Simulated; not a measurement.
# BaIBr (Pnma): the dielectric response by several routes, part 2 of 2

How strongly does BaIBr (Pnma) screen? Routes: perturbation theory, a sum over states and the RPA step of G0W0.

Linear response on r2SCAN, plane waves, PAW. Known limits of the many-body steps: not at the basis limit; no spin-orbit coupling.

So far. Step 2 (Response to a homogeneous field): One over ε∞ averages 0.27, near the quarter of exact exchange in PBE0. Step 3 (Independent-particle spectrum): The sum gives ε∞ = 3.99, 4.01 and 3.97 without local fields.

### 3. Independent-particle spectrum (continued)

Level of this step: independent-particle optics on r2SCAN, plane waves, PAW.

Independent particles, no local fields, Gaussian width 0.2 eV. The ε₂ by photon energy; read off at these points:

```tsv
photon energy (eV)	xx	yy	zz
3.50	0	0	0
4.00	0.00101	1.7e-4	0.00216
4.50	0.108	0.0397	0.0572
5.00	0.685	0.897	0.768
5.50	3.80	3.92	4.39
5.90	8.04	9.23	8.26
6.00	8.71	9.57	8.12
6.30	9.56	8.83	7.37
6.50	9.29	8.21	7.18
7.00	6.52	6.29	5.82
7.50	3.80	4.51	4.72
8.00	2.87	3.42	3.99
8.50	3.15	3.11	4.23
9.00	3.59	3.50	3.72
9.50	3.69	3.10	3.55
10.00	2.72	2.62	2.70
10.50	1.92	1.83	1.84
11.00	1.57	1.73	1.77
11.50	2.02	1.92	2.38
12.00	2.09	2.24	2.06
12.50	1.89	2.02	1.73
13.00	1.44	1.34	1.38
13.50	1.29	1.30	0.979
14.00	1.09	1.21	0.964
14.50	0.884	0.956	0.890
15.00	0.762	0.829	0.764
15.50	0.723	0.698	0.714
16.00	0.739	0.793	0.759
16.50	1.15	1.08	0.999
17.00	1.99	1.83	2.08
17.40	2.88	2.98	2.52
17.50	2.87	3.00	2.70
18.00	2.73	2.81	2.91
18.10	2.81	2.85	2.94
18.50	2.52	2.40	2.53
19.00	1.30	1.29	1.16
19.50	0.732	0.675	0.813
20.00	0.732	0.709	0.758
20.50	0.596	0.663	0.631
21.00	0.546	0.536	0.589
21.50	0.462	0.502	0.514
22.00	0.339	0.349	0.350
22.50	0.274	0.293	0.317
23.00	0.271	0.277	0.297
23.50	0.253	0.223	0.239
24.00	0.239	0.228	0.247
24.50	0.215	0.201	0.202
25.00	0.169	0.176	0.159
```

Independent particles, no local fields, Gaussian width 0.2 eV. Loss function against photon energy; read off at these points:

```tsv
photon energy (eV)	xx	yy	zz
4.0	3.5e-5	5.7e-6	7.5e-5
5.0	0.0110	0.0137	0.0120
6.0	0.0669	0.0730	0.0860
7.0	0.152	0.159	0.166
8.0	0.327	0.291	0.236
9.0	0.261	0.275	0.267
10.0	0.352	0.379	0.357
11.0	0.604	0.542	0.517
12.0	0.470	0.432	0.486
13.0	0.694	0.744	0.707
13.5	0.762	0.727	1.00
14.0	0.879	0.795	0.920
14.4	0.958	0.915	0.901
15.0	0.825	0.865	0.818
16.0	0.353	0.372	0.383
17.0	0.245	0.246	0.280
18.0	0.363	0.354	0.341
19.0	0.350	0.378	0.419
20.0	1.00	1.18	1.06
21.0	1.72	1.73	1.59
22.0	2.83	2.74	2.70
22.3	3.53	3.42	3.28
22.4	3.54	3.40	3.16
23.0	2.89	3.05	3.03
24.0	2.10	1.89	2.13
25.0	1.37	1.26	1.37
```

### 4. RPA screening from the G0W0 run

G0W0 replaces the xc potential by the self-energy, built once from these orbitals. Only a window of levels is corrected, while the sums run over the empty bands that the input names.

This step: G0W0 on r2SCAN, plane waves, PAW.

File input.yaml:

```yaml
crystal:
  lattice:
    - [8.81446039, 0.0, 0.0]
    - [0.0, 5.12429103, 0.0]
    - [0.0, 0.0, 10.19167839]
  atoms:
    - { symbol: Ba, position: [0.72882454, 0.25, 0.37513703] }
    - { symbol: Ba, position: [0.27117546, 0.75, 0.62486297] }
    - { symbol: Ba, position: [0.77117546, 0.75, 0.87513703] }
    - { symbol: Ba, position: [0.22882454, 0.25, 0.12486297] }
    - { symbol: I, position: [0.47161056, 0.25, 0.83177655] }
    - { symbol: I, position: [0.52838944, 0.75, 0.16822345] }
    - { symbol: I, position: [0.02838944, 0.75, 0.33177655] }
    - { symbol: I, position: [0.97161056, 0.25, 0.66822345] }
    - { symbol: Br, position: [0.8564719, 0.25, 0.06668585] }
    - { symbol: Br, position: [0.1435281, 0.75, 0.93331415] }
    - { symbol: Br, position: [0.6435281, 0.75, 0.56668585] }
    - { symbol: Br, position: [0.3564719, 0.25, 0.43331415] }
kpoints:
  mp_grid: { grid: [2, 4, 2] }
hamiltonian:
  xc: r2scan
scf:
  occupations: { method: fixed }
gw:
  n_empty_bands: 1374
  ecut_chi: 120.0
  qp_bands: [v2, c2]
  qp_kpoints: band_edges
  screening: { model: contour_deformation }
```

Run with:

```console
$ dft run input.yaml --threads 32 --pin off --max-ram 129024MiB --backend cuda --events-out ev --progress --plain --runs-dir out --devices 1 --max-vram 157GiB
```

Numbers of over 12 decimals in the logs are rounded to 6 here.

What it wrote:

```text
GPUs: using 1 of 1 available (devices: 1).
[...]
GPU FFT provider: cuFFT
GPU libraries: cuBLAS 13.8.1, cuFFT 12.4.0, cuSOLVER 12.3.2
[...]
Crystal: 12 atoms, lattice volume = 460.336 Å³
Basis set: ecut = 500 eV, 11719 PW (Γ), exchange–correlation on 288×160×300 points (64 copies of the dense FFT grid, shifted against one another)
[...]
1    70      9.2005    -5.4348    -3.5687    -9.4909  0.8326     9.6903     9.6880  root
[...]
11    67      4.3556   -17.7726     1.7329   -14.9308  0.8028     3.2322     3.2467  root
    11    68      4.3556   -17.7726     1.7329   -14.9308  0.8028     3.2322     3.2467  root
    11    69     10.3159    -6.2493    -3.8328   -10.6664  0.8256    10.9039    10.9003  root
    11    70     10.3159    -6.2493    -3.8328   -10.6664  0.8256    10.9039    10.9003  root
[key lines of the parts left out:]
SCF converged after 6 iterations
Free energy (F): -65169.665023 eV
Fermi energy:    4.736177 eV
```

The job ended after 42 s (1 × NVIDIA GB200 with 32 threads of Arm Neoverse V2, shared host; peak memory 11 GiB; 3.1 min of CPU time).

This step gave:

* bands summed: 1442
* RPA ε∞ on this mesh (eigenvalues): 3.372, 3.373, 3.373
* plane waves in the screening matrix: 1361
* G0W0 gap on the mesh: 5.523 eV
* k of the valence top: 0, 0, 0
* k of the conduction bottom: 0, 0, 0
* starting gap on the mesh: 3.992 eV
* least direct G0W0 gap on the computed points: 5.523 eV

The gap on the mesh goes from 3.99 eV to 5.52 eV, a correction of +1.53 eV. Between the two edge states, bare exchange in place of the xc potential would open the gap by 6.63 eV, and correlation takes back 5.10 eV.

Mean over the mesh in bins of 0.25 1/Å. Static inverse dielectric function, diagonal against length of q+G:

```tsv
length of q+G (Å⁻¹)	static inverse dielectric function, diagonal
0.32	0.318
0.52	0.355
0.77	0.408
1.02	0.468
1.25	0.527
1.51	0.588
1.75	0.646
2.00	0.701
2.26	0.751
2.50	0.789
2.75	0.822
3.01	0.850
3.26	0.873
3.51	0.894
3.76	0.912
4.00	0.926
4.25	0.940
4.50	0.951
4.75	0.960
5.00	0.968
5.25	0.975
5.49	0.981
```

### 5. The values together

Times are wall times on 1 × NVIDIA GB200 with 32 threads of Arm Neoverse V2, shared host, good to a factor of about two.

```tsv
method	mesh	ε∞, low	middle	high	mean	time
perturbation theory (local fields and xc kernel)	4×4×2 (response on 96 points)	3.76	3.76	3.77	3.76	16 s
sum over states (no local fields)	4×4×2	3.97	3.99	4.01	3.99	13 s
RPA with local fields, on the GW mesh	2×4×2	3.37	3.37	3.37	3.37	42 s
```

### 6. Results

```json
{
 "perturbation theory (local fields and xc kernel)": "3.76, 3.76, 3.77",
 "sum over states (no local fields)": "3.97, 3.99, 4.01",
 "RPA with local fields, on the GW mesh": "3.37, 3.37, 3.37"
}
```

Mean Born effective charge: Ba1 2.72, I5 -1.32, Br9 -1.40 e. Distinct peaks of the ε₂ (xx) stand at 6.3 and 17.4 eV; the one at 6.3 eV is strongest. The most distinct maxima of the loss function (xx) lie at 14.4 and 22.4 eV, the highest at 22.4 eV. The sum without local fields gives 3.99 in the mean against 3.76 by perturbation theory; local fields lower ε∞ and the xc kernel gives part of it back, though the sum also carries the error of its own mesh. The RPA values on the 2×4×2 mesh average 0.90 times those of perturbation theory (means 3.37 and 3.76). Without the xc kernel RPA should lie a little lower, as the mean does. r2SCAN usually puts the gap too low, which tends to raise ε∞. Ions are clamped, so the lattice part of the static constant is not in these numbers.

[Paths, hosts, dates, memory and timing lines, banners, echoed tables and standing remarks are left out of the program output.]

[Logs are printed without paths, hosts, clocks, repeated set-up lines and the standing remarks that a program may print on its own settings, such as how far it seeks lower states.]

[Runs of the session that timed out or met a known fault of the program may be left out.]

[Cells called generated may have been cut or substituted from an entry of the Crystallography Open Database or the Materials Project.]

[Hosts, paths, dates, database ids (printed as entryN), source tags and the programs' standing remarks are cut or masked in the printed files.]
